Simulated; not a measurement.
# GaFe3: unfolded bands

How much of the parent's band structure survives the superstructure in GaFe3?

Program: an electronic-structure code. Level of theory: DFT, r2SCAN, plane-wave PAW, default files, scalar-relativistic. Results are calculated unless marked as measured.

## 1. Set-up

The structure is cubic, space group Pm-3m (No. 221). Conventional cell: a = 3.701 Å, b = 3.701 Å, c = 3.701 Å, α = 90.00°, β = 90.00°, γ = 90.00°. Nearest to Ga lie 12 Fe at 2.62 Å. Nearest to Fe lie 8 Fe at 2.62 Å and 4 Ga at 2.62 Å. Farther neighbours are not listed.

## 2. Unfolding onto the small cell

The supercell folds the bands of 4 small cells together. Projecting each state on the small cell's wave vectors undoes that and gives the initial-state part of what angle-resolved photoemission maps, without matrix elements.

The input, input.yaml:

```yaml
crystal:
  lattice:
    - [3.701, 0.0, 0.0]
    - [0.0, 3.701, 0.0]
    - [0.0, 0.0, 3.701]
  atoms:
    - { symbol: Ga, position: [0.0, 0.0, 0.0] }
    - { symbol: Fe, position: [0.5, 0.5, 0.0], spin: 3.0 }
    - { symbol: Fe, position: [0.5, 0.0, 0.5], spin: 3.0 }
    - { symbol: Fe, position: [0.0, 0.5, 0.5], spin: 3.0 }
magnetization:
  spin_polarized: true
kpoints:
  mp_grid: { grid: [10, 10, 10] }
  band_path:
    path:
      - [[0.0, 0.0, 0.0], [0.0, 0.5, 0.0], [0.5, 0.5, 0.0], [0.0, 0.0, 0.0], [0.5, 0.5, 0.5], [0.0, 0.5, 0.0]]
      - [[0.5, 0.5, 0.5], [0.5, 0.5, 0.0]]
    npoints: 8
scf:
  occupations: { method: fermi_dirac, width: 0.05 }
  n_extra_bands: 10
hamiltonian:
  xc: r2scan
  pseudopotentials: { kind: paw }
output:
  forces: true
  stress: true
  dos:
    projected: true
    de: 0.05
    e_range: [-30, 12]
    nscf_kmesh: { grid: [14, 14, 14] }
  fatbands: true
  eigenstates:
    kpoints:
      - [0.0, 0.0, 0.0]
      - [0.0, 0.08333333, 0.0]
      - [0.0, 0.16666667, 0.0]
      - [0.0, 0.25, 0.0]
      - [0.0, 0.33333333, 0.0]
      - [0.0, 0.41666667, 0.0]
      # [... 44 more points ...]
      - [0.16666667, 0.0, 0.0]
      - [0.08333333, 0.0, 0.0]
    e_range: [-9.0, 4.0]
    unfold: { supercell_matrix: [[-1, 1, 1], [1, -1, 1], [1, 1, -1]] }
```

Run with:

```
> dft run input.yaml --threads 4 --pin off --max-ram 10240MiB --backend cpu --events-out ev --progress --plain --runs-dir out
```

Numbers of over 12 decimals in the logs are rounded to 6 here.

Log:

```text
Warning: the band count 41 (scf.n_extra_bands) hosts the net moment |M| = 9.0000 μB (N_el = 61) but caps the reachable moment at 2·n_bands − N_el = 21.0000 μB, below the 42 bands that the automatic rule leaves for it — a moment growing past the seed, or the majority channel's smearing tail, pins there with fewer empty majority states than that count leaves; raise or omit scf.n_extra_bands unless the cap is intended
scf.n_extra_bands = 10 over 31 filled bands (N_el = 61.0): the run solves 41 bands
Engine: dft, x86_64-unknown-linux-gnu
Pseudopotentials: kind: paw
Pseudopotential: Ga, paw, valence charge 13, recommended cutoff 500 eV (meta_gga), Ga.paw
Pseudopotential: Fe, paw, valence charge 16, recommended cutoff 500 eV (meta_gga), Fe.paw
Functional definition: r2SCAN
  parameter k0 = 0.174
  parameter k1 = 0.065
  parameter a1 = 4.9479
  exchange = r2scan_x(k0 = k0, k1 = k1, a1 = a1)
  correlation = r2scan_c
Crystal: 4 atoms, lattice volume = 50.694 Å³
Basis set: ecut = 500 eV, 1309 PW (Γ), exchange–correlation on 108×108×108 points (64 copies of the dense FFT grid, shifted against one another)
Bands: 41, of which v1, the nominal top of the filled ones, is band 31 counted from 1 (30 counted from 0)
Symmetry: 48 space group operations
Space group: Pm-3m (ITA 221), of the structure as read, at distance tolerance 3.7e-5 Å
Magnetic group: BNS 221.92 (UNI 1594), of the structure as read, at distance tolerance 3.7e-5 Å
k-points: 56 of 1000
Non-local potential: Ga, projectors of the file, l = 0: 2, l = 1: 2, l = 2: 3, l = 3: 1
Non-local potential: Fe, projectors of the file, l = 0: 3, l = 1: 2, l = 2: 3, l = 3: 1
PAW form: soft (Blöchl's): semilocal exchange-correlation on the pseudo side does not see the compensation charge
PAW frozen core: Ga, regenerated for the run's functional (the file was generated under x = pbe(κ = 0.804, μ = 0.219515), c = pbe(β = 0.066725))
PAW frozen core: Fe, regenerated for the run's functional (the file was generated under x = pbe(κ = 0.804, μ = 0.219515), c = pbe(β = 0.066725))
PAW one-centre angular grid: Ga, 590 points (default); XC on 160 Gauss nodes
PAW one-centre angular grid: Fe, 590 points (default); XC on 160 Gauss nodes
Initial density: superposition of atomic densities (chi_scale 0.1, normalization cell)
Starting moments: Σ|m| = 9 μB on 3 of 4 sites
Initial wavefunctions: pseudopotential atomic-orbital guess
Functional: x = r2scan, c = r2scan; τ floored in thin density (d = 2e-4 eV/Å³)
iter 1 solved again at ethr=2.89e-3 eV; its pass at ethr=3.10e-3 eV (dr2=1.76e0 eV) is discarded
SCF iter   1: F=—  HF=-17246.981466 eV  |F-HF|=—  |Δ(HF+E_count)|=         —  Δρ=6.30e-2 (↑2.27e-2 ↓6.30e-2)  dr2=2.15e0  dr2_τ=1.55e-2  dr2_m=3.12e-1  M=8.177 μB ∫|m|=8.753 μB  β_m=1.00  ethr=2.89e-3  ⟨swp⟩=2.1  Hψ=22444  notcnv=0
Mixer restart at iter 1: flushing history
preconditioner: auto → Kerker (q_TF=auto, 2.814 Å⁻¹)  [metal: Δε(μ)=0.008 eV  Ē_g=10.850 eV  σ=0.050 eV  W_gap=0.04  n_scr=18 (ndim 8)  ℏωp=31.7 eV  f_vac=0.000  D(μ)=4.40/eV (n_scr^D=56)]
spin=Collinear: Kerker preconditioning applied to the charge; magnetization (m = ρ↑ − ρ↓) channel mixes plain (no charge-response kernel on spin).
SCF iter   2: F=—  HF=-17246.887506 eV  |F-HF|=—  |Δ(HF+E_count)|=   9.40e-2  Δρ=2.09e-2 (↑1.27e-2 ↓2.09e-2)  dr2=3.94e-1  dr2_τ=6.43e-3  dr2_m=2.62e-2  M=7.859 μB ∫|m|=8.894 μB  β_m=1.00  ethr=2.89e-3  ⟨swp⟩=3.0  Hψ=8020  notcnv=0  defer=119  κ⁻¹=1.0e0(r=1)
SCF iter   3: F=—  HF=-17247.525969 eV  |F-HF|=—  |Δ(HF+E_count)|=   6.38e-1  Δρ=1.29e-2 (↑1.12e-2 ↓1.29e-2)  dr2=2.90e-1  dr2_τ=1.21e-3  dr2_m=1.46e-3  M=7.688 μB ∫|m|=8.905 μB  β_m=1.00  ethr=6.46e-4  ⟨swp⟩=2.1  Hψ=6339  notcnv=0  defer=272  κ⁻¹=1.7e-2(r=2)
SCF iter   4: F=—  HF=-17248.136118 eV  |F-HF|=—  |Δ(HF+E_count)|=         —  Δρ=1.21e-2 (↑7.61e-3 ↓1.21e-2)  dr2=2.54e-1  dr2_τ=5.79e-4  dr2_m=9.03e-3  M=7.469 μB ∫|m|=8.738 μB  β_m=1.00  ethr=4.75e-4  ⟨swp⟩=3.2  Hψ=8336  notcnv=0  defer=272
Mixer restart at iter 4: flushing history
SCF iter   5: F=—  HF=-17248.275715 eV  |F-HF|=—  |Δ(HF+E_count)|=   1.40e-1  Δρ=8.18e-3 (↑6.82e-3 ↓8.18e-3)  dr2=1.86e-1  dr2_τ=4.03e-4  dr2_m=8.69e-4  M=7.446 μB ∫|m|=8.703 μB  β_m=1.00  ethr=4.17e-4  ⟨swp⟩=2.0  Hψ=6040  notcnv=0  defer=273  κ⁻¹=1.0e0(r=1)
SCF iter   6: F=—  HF=-17248.401449 eV  |F-HF|=—  |Δ(HF+E_count)|=   1.26e-1  Δρ=3.07e-3 (↑3.07e-3 ↓2.77e-3)  dr2=3.22e-2  dr2_τ=1.23e-4  dr2_m=5.66e-4  M=7.394 μB ∫|m|=8.623 μB  β_m=1.00  ethr=3.04e-4  ⟨swp⟩=3.0  Hψ=7744  notcnv=0  defer=274  κ⁻¹=3.1e-2(r=2)
SCF iter   7: F=—  HF=-17248.333561 eV  |F-HF|=—  |Δ(HF+E_count)|=   6.79e-2  Δρ=2.85e-3 (↑2.21e-3 ↓2.85e-3)  dr2=3.90e-3  dr2_τ=1.41e-4  dr2_m=1.06e-4  M=7.380 μB ∫|m|=8.605 μB  β_m=1.00  ethr=5.28e-5  ⟨swp⟩=2.2  Hψ=8053  notcnv=0  defer=272  κ⁻¹=5.3e-3(r=3)
SCF iter   8: F=—  HF=-17248.387881 eV  |F-HF|=—  |Δ(HF+E_count)|=   5.43e-2  Δρ=1.65e-3 (↑1.46e-3 ↓1.65e-3)  dr2=2.19e-3  dr2_τ=4.68e-5  dr2_m=1.06e-5  M=7.395 μB ∫|m|=8.632 μB  β_m=1.00  ethr=6.39e-6  ⟨swp⟩=2.1  Hψ=9013  notcnv=0  defer=271  κ⁻¹=1.4e-3(r=4)
SCF iter   9: F=—  HF=-17248.397222 eV  |F-HF|=—  |Δ(HF+E_count)|=   9.34e-3  Δρ=1.20e-3 (↑1.01e-3 ↓1.20e-3)  dr2=1.47e-3  dr2_τ=2.41e-5  dr2_m=5.66e-6  M=7.402 μB ∫|m|=8.641 μB  β_m=1.00  ethr=3.59e-6  ⟨swp⟩=2.0  Hψ=6814  notcnv=0  defer=271  κ⁻¹=4.5e-4(r=5)
SCF iter  10: F=—  HF=-17248.400567 eV  |F-HF|=—  |Δ(HF+E_count)|=   3.35e-3  Δρ=2.90e-4 (↑2.90e-4 ↓2.13e-4)  dr2=2.20e-5  dr2_τ=1.16e-6  dr2_m=1.90e-5  M=7.413 μB ∫|m|=8.655 μB  β_m=1.00  ethr=2.41e-6  ⟨swp⟩=2.0  Hψ=8328  notcnv=0  defer=271  κ⁻¹=2.6e-5(r=6)
SCF iter  11: F=—  HF=-17248.400577 eV  |F-HF|=—  |Δ(HF+E_count)|=   9.30e-6  Δρ=1.66e-4 (↑1.66e-4 ↓1.12e-4)  dr2=1.30e-5  dr2_τ=1.75e-7  dr2_m=1.35e-6  M=7.413 μB ∫|m|=8.656 μB  β_m=1.00  ethr=3.60e-8  ⟨swp⟩=2.0  Hψ=8034  notcnv=0  defer=271  κ⁻¹=7.9e-6(r=7)
SCF iter  12: F=—  HF=-17248.400656 eV  |F-HF|=—  |Δ(HF+E_count)|=   7.90e-5  Δρ=9.19e-5 (↑8.77e-5 ↓9.19e-5)  dr2=7.63e-6  dr2_τ=9.07e-8  dr2_m=2.99e-8  M=7.413 μB ∫|m|=8.657 μB  β_m=1.00  ethr=2.13e-8  ⟨swp⟩=2.0  Hψ=7894  notcnv=0  defer=271  κ⁻¹=5.0e-6(r=8)
SCF iter  13: F=—  HF=-17248.400727 eV  |F-HF|=—  |Δ(HF+E_count)|=   7.16e-5  Δρ=3.77e-5 (↑2.55e-5 ↓3.77e-5)  dr2=1.10e-6  dr2_τ=1.13e-8  dr2_m=5.48e-8  M=7.414 μB ∫|m|=8.659 μB  β_m=1.00  ethr=1.25e-8  ⟨swp⟩=2.0  Hψ=8054  notcnv=0  defer=271  κ⁻¹=1.3e-6(r=8)
SCF iter  14: F=—  HF=-17248.400727 eV  |F-HF|=—  |Δ(HF+E_count)|=   2.47e-8  Δρ=1.69e-5 (↑1.65e-5 ↓1.69e-5)  dr2=1.69e-7  dr2_τ=7.35e-9  dr2_m=1.93e-9  M=7.414 μB ∫|m|=8.659 μB  β_m=1.00  ethr=1.80e-9  ⟨swp⟩=2.2  Hψ=6966  notcnv=0  defer=271  κ⁻¹=1.2e-6(r=8)
SCF iter  15: F=—  HF=-17248.400729 eV  |F-HF|=—  |Δ(HF+E_count)|=   1.44e-6  Δρ=1.00e-5 (↑7.86e-6 ↓1.00e-5)  dr2=6.08e-8  dr2_τ=1.87e-9  dr2_m=1.11e-9  M=7.414 μB ∫|m|=8.659 μB  β_m=1.00  ethr=2.77e-10  ⟨swp⟩=2.0  Hψ=8060  notcnv=0  defer=271  κ⁻¹=8.0e-6(r=8)
SCF iter  16: F=—  HF=-17248.400729 eV  |F-HF|=—  |Δ(HF+E_count)|=   3.48e-7  Δρ=4.32e-6 (↑3.68e-6 ↓4.32e-6)  dr2=1.20e-8  dr2_τ=1.90e-10  dr2_m=5.91e-10  M=7.414 μB ∫|m|=8.659 μB  β_m=1.00  ethr=9.97e-11  ⟨swp⟩=2.0  Hψ=8064  notcnv=0  defer=271  κ⁻¹=2.5e-6(r=8)
SCF iter  17: F=-17248.400729 eV  HF=-17248.400729 eV  |F-HF|=1.76e-8  |Δ(HF+E_count)|=   4.54e-9  Δρ=2.37e-6 (↑2.37e-6 ↓2.00e-6)  dr2=3.42e-9  dr2_τ=6.75e-11  dr2_m=1.50e-10  M=7.414 μB ∫|m|=8.659 μB  ethr=1.97e-11  ⟨swp⟩=6.5  Hψ=16704  notcnv=0
SCF 1 converged in 17 iterations: F = -17248.400729 eV  dr2 = 3.42e-9
  greatest PAW one-centre occupation: 1.005 electrons in one spin orbital (limit 2), on the Fe atom at site 2 (counted from 0), in its partial waves of l = 1
this state was not tested for a lower state beside it, because the mixer in use, unlike msr1, does not test its closes by its own steps (another_mixer; see scf.mixing.algorithm and scf.lower_state_search)
NSCF: frozen V_eff on 50 k-points
NSCF: frozen V_eff on 120 k-points
[...]
SCF converged after 17 iterations
Magnetization: 7.4141 μB (34.2070 up, 26.7930 down)
Absolute magnetization: 8.6539 μB (∫|ρ↑−ρ↓|, with the PAW one-centre terms)
Spin contamination: 0.3799 ħ² per cell (⟨S²⟩ above its minimum at these occupations)
Per-site moments (μB) at R_I (Å): [(-0.181272, 1.079513), (2.665504, 1.079513), (2.665504, 1.079513), (2.665504, 1.079513)]
Free energy (F): -17248.400729 eV
Harris-Foulkes:  -17248.400729 eV  (|F-HF|=1.76e-8)
Internal energy: -17248.385487 eV  (E = F + TS)
E sigma→0 (E₀):  -17248.393108 eV
Entropy (-TS):   -0.015242 eV (-3.811 meV/atom)
Fermi energy:    16.302206 eV
--- Per-component energies (eV) ---
  E_band       = -773.664304
  E_kinetic    = 1160.562016
  E_local      = -8152.442364  (includes V_loc(G=0)·N_el)
  E_nonlocal   = 1096.705800
  E_hartree    = 3516.714495
  E_xc         = -400.952099
  E_vxc        = -562.502113  (∫ρ·V_xc dr)
  E_paw        = -6140.699725  (= ΣΔE_a)
  E_vpaw       = -1388.972363  (= ΣTr[D̂ρ^β])
  E_aug_tail   = 0.000812  (compensation charges beyond the density's cutoff)
  E_vtau       = 39.551942  (kinetic-family band-sum trace: ∫τ·v_τ [+ j·A + Jᵃ·Aᵃ] dr)
  E_ewald      = -8326.752927
  E_core_change = -1.521495  (= ΣΔE_core)
  E_smearing   = -0.015242  (= −TS)
  E_closure    = -0.000000  (closes the sum)
  Σ components = -17248.400729   (vs F -17248.400729, Δ=0.00e0)
--- Forces (eV/Å), atoms counted from 1 ---
  atom   1  Ga    -0.00000000     0.00000000    -0.00000000
  atom   2  Fe     0.00000000     0.00000000    -0.00000000
  atom   3  Fe    -0.00000000    -0.00000000    -0.00000000
  atom   4  Fe     0.00000000     0.00000000     0.00000000
  max |Σ_I F_I| component: 6.30e-29 eV/Å
--- Stress (GPa, compression-positive) ---
       -7.303870       0.000000       0.000000
        0.000000      -7.303870       0.000000
        0.000000       0.000000      -7.303870
  P = ⅓ Tr σ = -7.3039 GPa (-73.039 kbar)
--- Band table (eV; the first three rows and the last of 112) ---
  k-point 0 ↑: bands = [... 27 lower, 14.1796, 14.1796, 14.7745, 15.3886, 15.3886, 15.3886, 16.6306, 16.6306, ... 6 higher]
  k-point 1 ↑: bands = [... 27 lower, 14.1211, 14.1785, 14.7295, 15.1498, 15.1498, 15.3887, 16.0219, 17.0289, ... 6 higher]
  k-point 2 ↑: bands = [... 27 lower, 13.9471, 14.1708, 14.6009, 14.7568, 14.7568, 14.9198, 15.3891, 17.8677, ... 6 higher]
  k-point 55 ↓: bands = [... 27 lower, 16.0765, 18.0458, 18.0458, 18.0458, 18.0733, 18.0733, 18.4615, 18.4615, ... 6 higher]
```

Run time: 18 s. Hardware: 4 threads of Intel Xeon Platinum 8488C (Sapphire Rapids), shared host; peak memory 0.75 GiB; 69 s of CPU time.

Reading the cycles: dr2 is the Hartree energy of the density residual (eV), the measure of convergence; HF is the Harris–Foulkes estimate of the energy, which meets the free energy F at convergence.

This step gave:

| Item | Value |
| --- | --- |
| free energy | -17248.4007 eV |
| energy at zero smearing | -17248.3931 eV |
| smearing term TS | 0.01524 eV |
| Fermi energy | 16.30 eV |
| magnetization | 7.414 μB |
| absolute magnetization | 8.654 μB |
| site moments | -0.1813, 2.666, 2.666, 2.666 μB |
| symmetry operations | 48 |
| pressure | -7.304 GPa |
| zero of energy | Fermi level |
| share of occupied states in no projected shell | 0.0145 of the occupied states in the window |
| DOS at the Fermi level | 1.962 states/eV/cell |

A(k,E), total, spin up over k along the path and E. Zero: Fermi level.

Ten even steps from '_' (0.0 eV⁻¹) to '@' (3.2 eV⁻¹), each cell a mean:
```
________________________________________________::__________
________________..__::__________________________..______..__
______________..________________________________..______..__
____________________....____________________..__..______..__
____________::::__________________________________________==
____________::________..______________________..____________
____________..____________________________......__________..
__________--====::..______________________..--::::::::..::==
________--%%::::::..::----______________________________--::
**++==##%%::....::==--..::====********##**##::....::::--....
@@@@%%**::..::::::::==####%%@@%%@@@@**++##++**--==--==::::::
__..==--________............--::__..--==--==++++----::..____
____..--::______..::--==++++::______........__--==......____
==::..__--==****++====::..__..::==--::..::..::::::--====**##
__________........::______________________::::::::--::::....
__________..____....::::::..____________..__________________
________::__..____________________________________________..
______....__________________________________________________
______..____________________________________________________
________________________::______________........____________
__________________________..____________..__________________
______..__________________::__________..____________________
```
Columns: k along the path (Å⁻¹) from 0 to 7.62 (not evenly spaced); rows upwards: E (eV) from -8.70 to 2.79.

A(k,E), total, spin dn over k along the path and E. Zero: Fermi level.

Ten even steps from '0' (0.00 eV⁻¹) to '9' (2.26 eV⁻¹), each cell a mean:
```
973224660000013698300004101166
012012567412345301589887442466
541237324686775668677663223312
437981100124321132110000133211
001420000001131000000000200000
111036830010112211101444000017
034210031003311201323112433440
001200003454353000145211022100
233344235532322322332101200122
530002677731001254100303489766
000001100031000000000155320330
000000000001000000000040100000
000002210000000000000312100001
000000000000000000000100000000
000012000000000000001000000000
000000000013200000000000000000
000030000000000000000000000000
000110000000000000000000000000
000210000000000000000210000000
000000000001200000001000000000
000000000000110000000000000000
000000000000010000001000000000
```
Columns: k along the path (Å⁻¹) from 0 to 7.62 (not evenly spaced); rows upwards: E (eV) from -8.70 to 2.79.

The electronic bands at the labelled points (eV, zero at the Fermi level; # counts the bands kept):

```csv
point,up #14,up #17,up #18,up #19,down #8,down #9,down #10,down #11
Γ,-0.91,0.33,0.33,0.33,-0.05,-0.05,-0.05,1.26
halfway,-1.78,-0.91,2.07,2.07,-0.58,-0.58,0.07,1.05
X,-2.35,-0.91,4.54,4.54,-0.67,-0.67,0.33,0.82
halfway,-2.39,-1.38,1.37,2.23,-0.87,-0.57,-0.01,0.68
M,-2.47,-1.74,-0.03,-0.03,-0.94,-0.43,-0.43,0.74
halfway,-2.00,-1.00,0.19,3.28,-1.08,-0.48,0.04,0.78
Γ,-0.91,0.33,0.33,0.33,-0.05,-0.05,-0.05,1.26
halfway,-2.32,-0.34,0.53,0.53,-1.04,-0.48,-0.48,0.87
R,-2.44,-1.25,-1.25,-0.34,-0.87,-0.22,-0.22,-0.22
halfway,-2.12,-1.30,1.01,1.71,-0.84,-0.51,-0.48,0.54
X,-2.35,-0.91,4.54,4.54,-0.67,-0.67,0.33,0.82
jump to R,-2.44,-1.25,-1.25,-0.34,-0.87,-0.22,-0.22,-0.22
halfway,-2.30,-1.15,-0.44,-0.44,-1.32,-0.31,-0.31,0.09
M,-2.47,-1.74,-0.03,-0.03,-0.94,-0.43,-0.43,0.74
```

Of the projections kept (Ga s, Ga p, Fe s, Fe d, not projected), the largest for each band there; the rest of the weight can lie on other orbitals:

```csv
point,up #14,up #17,up #18,up #19,down #8,down #9,down #10,down #11
Γ,Fe d 1.00,Ga p 0.87,Ga p 0.87,Ga p 0.87,Ga p 0.88,Ga p 0.88,Ga p 0.88,Fe d 0.99
X,Fe d 1.00,Fe d 1.00,Ga p 0.86,Ga p 0.86,Fe d 0.90,Fe d 0.90,Fe d 0.93,Fe d 0.97
M,Fe d 1.00,Fe s 0.66,Fe d 0.65,Fe d 0.65,Fe d 0.95,Fe d 0.94,Fe d 0.94,Fe d 0.99
Γ,Fe d 1.00,Ga p 0.87,Ga p 0.87,Ga p 0.87,Ga p 0.88,Ga p 0.88,Ga p 0.88,Fe d 0.99
R,Ga p 0.96,Fe d 1.00,Fe d 1.00,not projected 1.00,not projected 1.00,Fe d 1.00,Fe d 1.00,Fe d 1.00
X,Fe d 1.00,Fe d 1.00,Ga p 0.86,Ga p 0.86,Fe d 0.90,Fe d 0.90,Fe d 0.93,Fe d 0.97
```

Peaks of A(k,E) at the labelled points: for each region the eleven nearest the zero at most, each over 6 % of that point's highest, and the highest may be left out; weight and spread sum the levels within three half widths or 0.3 eV, so near peaks share levels. Peaks of the spectral function, the first 40 of 62 rows:

```csv
point,weight on,E (eV),A (1/eV),weight near the peak,rms spread of levels (eV)
Γ,total,-4.52,2.332,0.82,0.127
Γ,total,-4.26,3.024,0.82,0.127
Γ,total,-2.68,11.38,1.77,0
Γ,total,-2.12,8.061,2.231,0.11
Γ,total,-1.92,5.327,2.231,0.11
Γ,total,1.26,9.489,1.503,0
Γ,total,2.68,7.2,1.134,0
X,total,-3.54,2.094,0.322,0
X,total,-2.68,2.715,0.41,0
X,total,-2.2,4.053,1.59,0.134
X,total,-1.92,5.049,1.59,0.134
X,total,-1.52,2.244,0.333,0
X,total,-0.92,6.338,1,0
X,total,-0.06,6.203,0.988,0
X,total,0.32,6.283,0.991,0
X,total,1.26,3.205,0.499,0
X,total,2.28,8.316,1.333,0.008
X,total,2.68,1.97,0.289,0
U,total,-2.86,0.67,0.082,0.007
U,total,-2.54,2.715,0.458,0.056
U,total,-2.24,5.257,1.961,0.172
U,total,-2.1,2.805,1.722,0.115
U,total,-2,5.106,1.722,0.115
U,total,-1.64,4.236,0.627,0
U,total,-1.26,3.46,1.095,0.096
U,total,-1.08,3.74,1.095,0.096
U,total,0.78,0.75,0.111,0
U,total,1.5,3.184,0.538,0.016
U,total,1.88,4.691,0.871,0.024
K,total,-2.86,0.67,0.082,0.007
K,total,-2.54,2.715,0.458,0.056
K,total,-2.24,5.257,1.961,0.172
K,total,-2.1,2.805,1.722,0.115
K,total,-2,5.106,1.722,0.115
K,total,-1.64,4.236,0.627,0
K,total,-1.26,3.46,1.095,0.096
K,total,-1.08,3.74,1.095,0.096
K,total,0.78,0.75,0.111,0
K,total,1.5,3.184,0.538,0.016
K,total,1.88,4.691,0.871,0.024
```

[end of part 1 of 2]

[Logs are printed without paths, hosts, clocks, repeated set-up lines and the standing remarks that a program may print on its own settings, such as how far it seeks lower states.]

[Hosts, paths, dates, database ids (printed as entryN), source tags and the programs' standing remarks are cut or masked in the printed files.]

[Maps of the electrostatic potential energy from the program leave out the sawtooth potential of an applied field or a dipole correction, so their vacuum need not be flat; work functions include it.]
